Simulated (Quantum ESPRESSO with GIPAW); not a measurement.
# Al2O3: which site gives which 27Al line?

The values are calculated: DFT, PBEsol, plane-wave PAW (pslibrary 1.0.0 recipes), scalar-relativistic, GIPAW shieldings (Quantum ESPRESSO with GIPAW, a patched development version). Shieldings are without the macroscopic shape term, which is common to all sites.

```xyz
5
Lattice="1.5008 0.8665 5.7667 -1.5008 0.8665 5.7667 0.0000 -1.7330 5.7667" Properties=species:S:1:pos:R:3 pbc="T T T"
Al    0.0000    0.0000    5.3066
Al    0.0000    0.0000   13.9623
O     0.0000    0.0000    3.3475
O     0.0000    0.0000    7.2293
O     0.0000    0.0000   16.8128
```

The cell is a computed entry of the Materials Project; it need not be the form that is stable at ambient conditions.

The Al sites:

```tsv
site	atom no.	atoms in cell	site symmetry	surroundings	bonds (Å)
Al(1)	1	1	3m	AlO5	1.73 to 1.96
Al(2)	2	1	3m	AlO6	1.96 to 1.98
```

The lines, in order of position:

```tsv
line	σ_iso (ppm)	relative area	span (ppm)	skew
A	535.2	1	3.3	-1.00
B	495.6	1	94.4	-1.00
```

**Question.** Which site gives which line?

The calculated assignment is A is Al(2) (AlO6); B is Al(1) (AlO5). Shielding rises with the number of neighbours over these sites, the usual order.

Wall times in the study that this comes from, which may hold more runs than are used here (PBEsol, Al2O3, 5 atoms, k-mesh 7×7×7, cutoff 55 Ry), all on 4 MPI ranks of Arm Neoverse V1, shared host:

| program | run | wall time |
| --- | --- | --- |
| Quantum ESPRESSO's pw.x | SCF | 2.4 min |
| Quantum ESPRESSO's gipaw.x | NMR shieldings | 10 min |

Each time is that of one step. Some steps read the files of earlier runs, which need not all be listed here.

[Banner, clock, file and message-heading lines were taken out of the pw.x and gipaw.x logs.]

[Logs are printed without paths, hosts, clocks, repeated set-up lines and the standing remarks that a program may print on its own settings, such as how far it seeks lower states.]

[Hosts, paths, dates, database ids (printed as entryN), source tags and the programs' standing remarks are cut or masked in the printed files.]

[This study's Quantum ESPRESSO runs used a patched development version (8.0dev).]
